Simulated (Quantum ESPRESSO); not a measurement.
**How the functional moves the magnetism of VS2**

How much do the magnetic results of VS2 hang on the functional?

Program: Quantum ESPRESSO 7.5. Level of theory: LDA; plane waves with GBRV 1.5 LDA potentials, no spin-orbit coupling (settings of the first rung). Results are calculated unless marked as measured.

## Step 1: Starting point

Symmetry: P-3m1, No. 164, trigonal system. The conventional cell has a = 3.270 Å, b = 3.270 Å, c = 5.933 Å, α = 90.00°, β = 90.00°, γ = 120.00°. V has 6 S at 2.36 Å nearest. Nearest to S lie 3 V at 2.36 Å. Farther neighbours and most contacts between anions are not listed.

The cell comes from Materials Project 2023-11-01, a database of computed structures, and need not be the stable phase.

## Step 2: Rung 1, start ferro +

File pw.in:

```
&CONTROL
  calculation = 'scf'
  prefix = 'pwscf'
  outdir = './tmp'
  pseudo_dir = './pseudo'
  disk_io = 'nowf'
/
&SYSTEM
  ibrav = 0
  celldm(1) = 8
  nat = 3
  ntyp = 2
  ecutwfc = 40
  ecutrho = 280
  nbnd = 21
  occupations = 'smearing'
  smearing = 'fd'
  degauss = 0.00367493
  nspin = 2
  starting_magnetization(1) = 0.1538
  starting_magnetization(2) = 0
/
&ELECTRONS
  conv_thr = 6d-09
  electron_maxstep = 150
  mixing_beta = 0.3
/
ATOMIC_SPECIES
V      50.9415 v_lda_v1.4.uspp.F.UPF
S      32.0600 s_lda_v1.4.uspp.F.UPF
CELL_PARAMETERS alat
   0.7723464748984    0.0000000000000    0.0000000000000
  -0.3861732374610    0.6688716677888    0.0000000000000
   0.0000000000000    0.0000000000000    1.4014850903811
ATOMIC_POSITIONS crystal
V       0.0000000000    0.0000000000    0.0000000000
S       0.6666666700    0.3333333300    0.7606233300
S       0.3333333300    0.6666666700    0.2393766700
K_POINTS automatic
8 8 4 0 0 0
```

Run with:

```console
$ OMP_NUM_THREADS=1 mpirun -n 2 pw.x -nk 2 -in pw.in > pw.out
```

The program printed:

```text
Program PWSCF v.7.5 starts

     Message from routine setup:
     using ibrav=0 with symmetry is DISCOURAGED, use correct ibrav instead

     K-points division:     npool     =       2
     Subspace diagonalization in iterative solution of the eigenvalue problem:

     bravais-lattice index     =            0
     lattice parameter (alat)  =       8.0000  a.u.
     unit-cell volume          =     370.6922 (a.u.)^3
     number of atoms/cell      =            3
     number of atomic types    =            2
     number of electrons       =        25.00
     number of Kohn-Sham states=           21
     kinetic-energy cutoff     =      40.0000  Ry
     charge density cutoff     =     280.0000  Ry
     scf convergence threshold =      6.0E-09
     mixing beta               =       0.3000
     number of iterations used =            8  plain     mixing
     Exchange-correlation=  SLA  PZ   NOGX NOGC
                           (   1   1   0   0   0   0   0)

     celldm(1)=   8.000000  celldm(2)=   0.000000  celldm(3)=   0.000000
     celldm(4)=   0.000000  celldm(5)=   0.000000  celldm(6)=   0.000000

     crystal axes: (cart. coord. in units of alat)
               a(1) = (   0.772346   0.000000   0.000000 )
               a(2) = (  -0.386173   0.668872   0.000000 )
               a(3) = (   0.000000   0.000000   1.401485 )

     reciprocal axes: (cart. coord. in units 2 pi/alat)
               b(1) = (  1.294756  0.747528 -0.000000 )
               b(2) = (  0.000000  1.495055  0.000000 )
               b(3) = (  0.000000 -0.000000  0.713529 )

     PseudoPot. # 1 for V  read from file:
     v_lda_v1.4.uspp.F.UPF
     Pseudo is Ultrasoft + core correction, Zval = 13.0

     PseudoPot. # 2 for S  read from file:
     s_lda_v1.4.uspp.F.UPF
     Pseudo is Ultrasoft + core correction, Zval =  6.0

     atomic species   valence    mass     pseudopotential
     V                13.00    50.94150     V ( 1.00)
     S                 6.00    32.06000     S ( 1.00)

     Starting magnetic structure
     atomic species   magnetization
     V               0.154
     S               0.000

     12 Sym. Ops., with inversion, found

   Cartesian axes

     site n.     atom                  positions (alat units)
         1        V      tau(   1) = (   0.0000000   0.0000000   0.0000000  )
         2        S      tau(   2) = (   0.3861732   0.2229572   1.0660023  )
         3        S      tau(   3) = (  -0.0000000   0.4459144   0.3354828  )

     number of k points=    35  Fermi-Dirac smearing, width (Ry)=  0.0037
                       cart. coord. in units 2pi/alat
        k(    1) = (   0.0000000   0.0000000   0.0000000), wk =   0.0039062
        k(    2) = (   0.0000000   0.0000000   0.1783822), wk =   0.0078125
        k(    3) = (   0.0000000   0.0000000  -0.3567644), wk =   0.0039062
        k(    4) = (   0.0000000   0.1868819   0.0000000), wk =   0.0234375
        k(    5) = (   0.0000000   0.1868819   0.1783822), wk =   0.0234375
        [... 30 further k-points ...]

     Dense  grid:    29387 G-vectors     FFT dimensions: (  36,  36,  60)

     Smooth grid:    12693 G-vectors     FFT dimensions: (  25,  25,  45)

     Check: negative core charge=   -0.000001
     Generating pointlists ...
     new r_m :   0.2302 (alat units)  1.8415 (a.u.) for type    1
     new r_m :   0.2302 (alat units)  1.8415 (a.u.) for type    2

     Initial potential from superposition of free atoms

     starting charge      24.9989, renormalised to      25.0000

     negative rho (up, down):  4.220E-04 3.076E-04
     Starting wfcs are   18 randomized atomic wfcs +    3 random wfcs

     Self-consistent Calculation

     iteration #  1     ecut=    40.00 Ry     beta= 0.30
     Davidson diagonalization with overlap
     ethr =  1.00E-02,  avg # of iterations =  5.5

     Threshold (ethr) on eigenvalues was too large:
     Diagonalizing with lowered threshold

     Davidson diagonalization with overlap
     ethr =  5.70E-04,  avg # of iterations =  3.1

     negative rho (up, down):  3.853E-04 4.689E-04

     total energy              =    -193.42998080 Ry
     estimated scf accuracy    <       0.15100584 Ry

     total magnetization       =     0.93 Bohr mag/cell
     absolute magnetization    =     1.26 Bohr mag/cell

     iteration #  2     ecut=    40.00 Ry     beta= 0.30
     Davidson diagonalization with overlap
     ethr =  6.04E-04,  avg # of iterations =  2.1

     negative rho (up, down):  3.296E-04 5.073E-04

     total energy              =    -193.42957218 Ry
     estimated scf accuracy    <       0.12237899 Ry

     total magnetization       =     0.97 Bohr mag/cell
     absolute magnetization    =     1.37 Bohr mag/cell

     [... further iterations left out ...]

     iteration # 14     ecut=    40.00 Ry     beta= 0.30
     Davidson diagonalization with overlap
     ethr =  1.49E-10,  avg # of iterations =  3.1

     negative rho (up, down):  3.633E-04 5.941E-04

     total energy              =    -193.45856177 Ry
     estimated scf accuracy    <       0.00000001 Ry

     total magnetization       =     0.43 Bohr mag/cell
     absolute magnetization    =     0.49 Bohr mag/cell

     iteration # 15     ecut=    40.00 Ry     beta= 0.30
     Davidson diagonalization with overlap
     ethr =  4.16E-11,  avg # of iterations =  3.7

     negative rho (up, down):  3.633E-04 5.941E-04

     Magnetic moment per site  (integrated on atomic sphere of radius R)
     atom   1 (R=0.230)  charge= 10.6965  magn=  0.3628
     atom   2 (R=0.230)  charge=  3.9574  magn= -0.0064
     atom   3 (R=0.230)  charge=  3.9574  magn= -0.0064

     End of self-consistent calculation

     [... lines left out ...]
     the Fermi energy is     8.0156 ev

!    total energy              =    -193.45856198 Ry
     estimated scf accuracy    <          2.7E-09 Ry
     smearing contrib. (-TS)   =      -0.00149769 Ry
     internal energy E=F+TS    =    -193.45706429 Ry

     The total energy is F=E-TS. E is the sum of the following terms:
     one-electron contribution =    -115.99131538 Ry
     hartree contribution      =      66.39474270 Ry
     xc contribution           =     -36.14255336 Ry
     ewald contribution        =    -107.71793826 Ry

     total magnetization       =     0.43 Bohr mag/cell
     absolute magnetization    =     0.49 Bohr mag/cell

     convergence has been achieved in  15 iterations

=------------------------------------------------------------------------------=
   JOB DONE.
=------------------------------------------------------------------------------=
```

It took 28 s on 2 MPI ranks of Arm Neoverse V1, shared host; peak memory 0.28 GiB.

Spin moment in the atom's sphere by atom:

```csv
atom,spin moment in the atom's sphere (μB)
V1,0.363
S2,-0.006
S3,-0.006
```

Numbers from this step:

| Property | Result |
| --- | --- |
| magnetization | 0.427 μB |
| final state | ferromagnetic |

## Step 3: Rung 1, start antiferro q=(0,1/2,1/2) +-

The wavevector q is in fractions of the reciprocal vectors of the crystal's primitive cell, as the cells of these inputs are built from it; moments change sign between cells as cos(2π q·R).

File pw.in:

```
&CONTROL
  calculation = 'scf'
  prefix = 'pwscf'
  outdir = './tmp'
  pseudo_dir = './pseudo'
  disk_io = 'nowf'
/
&SYSTEM
  ibrav = 0
  celldm(1) = 8
  nat = 6
  ntyp = 3
  ecutwfc = 40
  ecutrho = 280
  nbnd = 35
  occupations = 'smearing'
  smearing = 'fd'
  degauss = 0.00367493
  nspin = 2
  starting_magnetization(1) = 0.1538
  starting_magnetization(2) = -0.1538
  starting_magnetization(3) = 0
/
&ELECTRONS
  conv_thr = 1.2d-08
  electron_maxstep = 150
  mixing_beta = 0.3
/
ATOMIC_SPECIES
V1     50.9415 v_lda_v1.4.uspp.F.UPF
V2     50.9415 v_lda_v1.4.uspp.F.UPF
S      32.0600 s_lda_v1.4.uspp.F.UPF
CELL_PARAMETERS alat
   0.7723464748984    0.0000000000000    0.0000000000000
  -0.7723464749220    1.3377433355775    0.0000000000000
  -0.3861732374610    0.6688716677888    1.4014850903811
ATOMIC_POSITIONS crystal
V1      0.0000000000    0.0000000000    0.0000000000
V2      0.0000000000    0.5000000000    0.0000000000
S       0.6666666700    0.7863550000    0.7606233300
S       0.6666666700    0.2863550000    0.7606233300
S       0.3333333300    0.2136450000    0.2393766700
S       0.3333333300    0.7136450000    0.2393766700
K_POINTS automatic
8 4 4 0 0 0
```

The program printed:

```text
     [... lines left out ...]
Program PWSCF v.7.5 starts
     [... lines left out ...]
     number of atoms/cell      =            6
     [... lines left out ...]
     number of electrons       =        50.00
     number of Kohn-Sham states=           35
     kinetic-energy cutoff     =      40.0000  Ry
     charge density cutoff     =     280.0000  Ry
     scf convergence threshold =      1.2E-08
     [... lines left out ...]
      4 Sym. Ops., with inversion, found
     [... lines left out ...]
     number of k points=    56  Fermi-Dirac smearing, width (Ry)=  0.0037
     [... lines left out ...]
     iteration # 18     ecut=    40.00 Ry     beta= 0.30
     [... lines left out ...]
     Magnetic moment per site  (integrated on atomic sphere of radius R)
     atom   1 (R=0.230)  charge= 10.6956  magn= -0.0006
     atom   2 (R=0.230)  charge= 10.6956  magn= -0.0003
     atom   3 (R=0.230)  charge=  3.9558  magn= -0.0000
     atom   4 (R=0.230)  charge=  3.9558  magn=  0.0000
     atom   5 (R=0.230)  charge=  3.9558  magn= -0.0000
     atom   6 (R=0.230)  charge=  3.9558  magn=  0.0000
     [... lines left out ...]
     the Fermi energy is     8.0202 ev
!    total energy              =    -386.91693804 Ry
     estimated scf accuracy    <          4.3E-09 Ry
     smearing contrib. (-TS)   =      -0.00402905 Ry
     [... lines left out ...]
     total magnetization       =    -0.00 Bohr mag/cell
     absolute magnetization    =     0.00 Bohr mag/cell
     convergence has been achieved in  18 iterations
```

Elapsed: 4 min, on 2 MPI ranks; peak memory 0.43 GiB; 8.1 min of CPU time.

Spin moment in the atom's sphere by atom:

```csv
atom,spin moment in the atom's sphere (μB)
V1,-0.0006
V2,-0.0003
S3,0.0000
S4,0.0000
S5,0.0000
S6,0.0000
```

Numbers from this step:

```
magnetization : 0 μB
final state   : non-magnetic
```

## Step 4: Rung 2, start ferro +

File pw.in:

```
&CONTROL
  calculation = 'scf'
  prefix = 'pwscf'
  outdir = './tmp'
  pseudo_dir = './pseudo'
  disk_io = 'nowf'
/
&SYSTEM
  ibrav = 0
  celldm(1) = 8
  nat = 3
  ntyp = 2
  ecutwfc = 40
  ecutrho = 280
  nbnd = 21
  occupations = 'smearing'
  smearing = 'fd'
  degauss = 0.00367493
  nspin = 2
  starting_magnetization(1) = 0.1538
  starting_magnetization(2) = 0
/
&ELECTRONS
  conv_thr = 6d-09
  electron_maxstep = 150
  mixing_beta = 0.3
/
ATOMIC_SPECIES
V      50.9415 v_pbesol_v1.4.uspp.F.UPF
S      32.0600 s_pbesol_v1.4.uspp.F.UPF
CELL_PARAMETERS alat
   0.7723464748984    0.0000000000000    0.0000000000000
  -0.3861732374610    0.6688716677888    0.0000000000000
   0.0000000000000    0.0000000000000    1.4014850903811
ATOMIC_POSITIONS crystal
V       0.0000000000    0.0000000000    0.0000000000
S       0.6666666700    0.3333333300    0.7606233300
S       0.3333333300    0.6666666700    0.2393766700
K_POINTS automatic
8 8 4 0 0 0
```

The program printed:

```text
     [... lines left out ...]
Program PWSCF v.7.5 starts
     [... lines left out ...]
     number of atoms/cell      =            3
     [... lines left out ...]
     number of electrons       =        25.00
     number of Kohn-Sham states=           21
     kinetic-energy cutoff     =      40.0000  Ry
     charge density cutoff     =     280.0000  Ry
     scf convergence threshold =      6.0E-09
     [... lines left out ...]
     12 Sym. Ops., with inversion, found
     [... lines left out ...]
     number of k points=    35  Fermi-Dirac smearing, width (Ry)=  0.0037
     [... lines left out ...]
     iteration # 13     ecut=    40.00 Ry     beta= 0.30
     [... lines left out ...]
     Magnetic moment per site  (integrated on atomic sphere of radius R)
     atom   1 (R=0.230)  charge= 10.6794  magn=  0.5548
     atom   2 (R=0.230)  charge=  3.9599  magn= -0.0238
     atom   3 (R=0.230)  charge=  3.9599  magn= -0.0238
     [... lines left out ...]
     the Fermi energy is     8.2232 ev
!    total energy              =    -193.20379857 Ry
     estimated scf accuracy    <          4.6E-09 Ry
     smearing contrib. (-TS)   =      -0.00089032 Ry
     [... lines left out ...]
     total magnetization       =     0.62 Bohr mag/cell
     absolute magnetization    =     0.77 Bohr mag/cell
     convergence has been achieved in  13 iterations
```

Run time: 24 s. Hardware: 2 MPI ranks; peak memory 0.28 GiB; 48 s of CPU time.

This step gave:

```yaml
magnetization: 0.618 μB
final_state: ferromagnetic
largest_moment: 0.5548 μB
```

## Step 5: Rung 2, start antiferro q=(0,1/2,1/2) +-

File pw.in:

```
&CONTROL
  calculation = 'scf'
  prefix = 'pwscf'
  outdir = './tmp'
  pseudo_dir = './pseudo'
  disk_io = 'nowf'
/
&SYSTEM
  ibrav = 0
  celldm(1) = 8
  nat = 6
  ntyp = 3
  ecutwfc = 40
  ecutrho = 280
  nbnd = 35
  occupations = 'smearing'
  smearing = 'fd'
  degauss = 0.00367493
  nspin = 2
  starting_magnetization(1) = 0.1538
  starting_magnetization(2) = -0.1538
  starting_magnetization(3) = 0
/
&ELECTRONS
  conv_thr = 1.2d-08
  electron_maxstep = 150
  mixing_beta = 0.3
/
ATOMIC_SPECIES
V1     50.9415 v_pbesol_v1.4.uspp.F.UPF
V2     50.9415 v_pbesol_v1.4.uspp.F.UPF
S      32.0600 s_pbesol_v1.4.uspp.F.UPF
CELL_PARAMETERS alat
   0.7723464748984    0.0000000000000    0.0000000000000
  -0.7723464749220    1.3377433355775    0.0000000000000
  -0.3861732374610    0.6688716677888    1.4014850903811
ATOMIC_POSITIONS crystal
V1      0.0000000000    0.0000000000    0.0000000000
V2      0.0000000000    0.5000000000    0.0000000000
S       0.6666666700    0.7863550000    0.7606233300
S       0.6666666700    0.2863550000    0.7606233300
S       0.3333333300    0.2136450000    0.2393766700
S       0.3333333300    0.7136450000    0.2393766700
K_POINTS automatic
8 4 4 0 0 0
```

The program printed:

```text
     [... lines left out ...]
Program PWSCF v.7.5 starts
     [... lines left out ...]
     number of atoms/cell      =            6
     [... lines left out ...]
     number of electrons       =        50.00
     number of Kohn-Sham states=           35
     kinetic-energy cutoff     =      40.0000  Ry
     charge density cutoff     =     280.0000  Ry
     scf convergence threshold =      1.2E-08
     [... lines left out ...]
      4 Sym. Ops., with inversion, found
     [... lines left out ...]
     number of k points=    56  Fermi-Dirac smearing, width (Ry)=  0.0037
     [... lines left out ...]
     iteration # 31     ecut=    40.00 Ry     beta= 0.30
     [... lines left out ...]
     Magnetic moment per site  (integrated on atomic sphere of radius R)
     atom   1 (R=0.230)  charge= 10.6779  magn= -0.0011
     atom   2 (R=0.230)  charge= 10.6779  magn= -0.0016
     atom   3 (R=0.230)  charge=  3.9569  magn= -0.0000
     atom   4 (R=0.230)  charge=  3.9569  magn= -0.0000
     atom   5 (R=0.230)  charge=  3.9569  magn= -0.0000
     atom   6 (R=0.230)  charge=  3.9569  magn= -0.0000
     [... lines left out ...]
     the Fermi energy is     8.1999 ev
!    total energy              =    -386.40556374 Ry
     estimated scf accuracy    <          9.8E-09 Ry
     smearing contrib. (-TS)   =      -0.00408918 Ry
     [... lines left out ...]
     total magnetization       =    -0.00 Bohr mag/cell
     absolute magnetization    =     0.00 Bohr mag/cell
     convergence has been achieved in  31 iterations
```

It took 6.3 min on 2 MPI ranks; peak memory 0.58 GiB; 13 min of CPU time.

Read from the output:

```
magnetization  : 0 μB
final state    : non-magnetic
largest moment : 0 μB
```

## Step 6: Rung 3, start ferro +

File pw.in:

```
&CONTROL
  calculation = 'scf'
  prefix = 'pwscf'
  outdir = './tmp'
  pseudo_dir = './pseudo'
  disk_io = 'nowf'
/
&SYSTEM
  ibrav = 0
  celldm(1) = 8
  nat = 3
  ntyp = 2
  ecutwfc = 40
  ecutrho = 280
  nbnd = 21
  occupations = 'smearing'
  smearing = 'fd'
  degauss = 0.00367493
  nspin = 2
  starting_magnetization(1) = 0.1538
  starting_magnetization(2) = 0
/
&ELECTRONS
  conv_thr = 6d-09
  electron_maxstep = 150
  mixing_beta = 0.3
/
ATOMIC_SPECIES
V      50.9415 v_pbe_v1.4.uspp.F.UPF
S      32.0600 s_pbe_v1.4.uspp.F.UPF
CELL_PARAMETERS alat
   0.7723464748984    0.0000000000000    0.0000000000000
  -0.3861732374610    0.6688716677888    0.0000000000000
   0.0000000000000    0.0000000000000    1.4014850903811
ATOMIC_POSITIONS crystal
V       0.0000000000    0.0000000000    0.0000000000
S       0.6666666700    0.3333333300    0.7606233300
S       0.3333333300    0.6666666700    0.2393766700
K_POINTS automatic
8 8 4 0 0 0
```

The program printed:

```text
     [... lines left out ...]
Program PWSCF v.7.5 starts
     [... lines left out ...]
     number of atoms/cell      =            3
     [... lines left out ...]
     number of electrons       =        25.00
     number of Kohn-Sham states=           21
     kinetic-energy cutoff     =      40.0000  Ry
     charge density cutoff     =     280.0000  Ry
     scf convergence threshold =      6.0E-09
     [... lines left out ...]
     12 Sym. Ops., with inversion, found
     [... lines left out ...]
     number of k points=    35  Fermi-Dirac smearing, width (Ry)=  0.0037
     [... lines left out ...]
     iteration # 13     ecut=    40.00 Ry     beta= 0.30
     [... lines left out ...]
     Magnetic moment per site  (integrated on atomic sphere of radius R)
     atom   1 (R=0.230)  charge= 10.6763  magn=  0.6248
     atom   2 (R=0.230)  charge=  3.9825  magn= -0.0343
     atom   3 (R=0.230)  charge=  3.9825  magn= -0.0343
     [... lines left out ...]
     the Fermi energy is     8.3271 ev
!    total energy              =    -193.45986344 Ry
     estimated scf accuracy    <          5.8E-09 Ry
     smearing contrib. (-TS)   =      -0.00085655 Ry
     [... lines left out ...]
     total magnetization       =     0.67 Bohr mag/cell
     absolute magnetization    =     0.88 Bohr mag/cell
     convergence has been achieved in  13 iterations
```

Wall time 24 s (2 MPI ranks); peak memory 0.28 GiB; 48 s of CPU time.

Numbers from this step:

```yaml
magnetization: 0.674 μB
final_state: ferromagnetic
largest_moment: 0.6248 μB
```

[end of part 1 of 3]

[Logs and program files are shortened in this print: banners, set-up blocks, solver, clock and traceback lines can be left out without a mark of their own.]

[Logs are printed without paths, hosts, clocks, repeated set-up lines and the standing remarks that a program may print on its own settings, such as how far it seeks lower states.]

[Hosts, paths, dates, database ids (printed as entryN), source tags and the programs' standing remarks are cut or masked in the printed files.]

[Where a cell is said to come from a database of computed structures, the database is the Materials Project.]
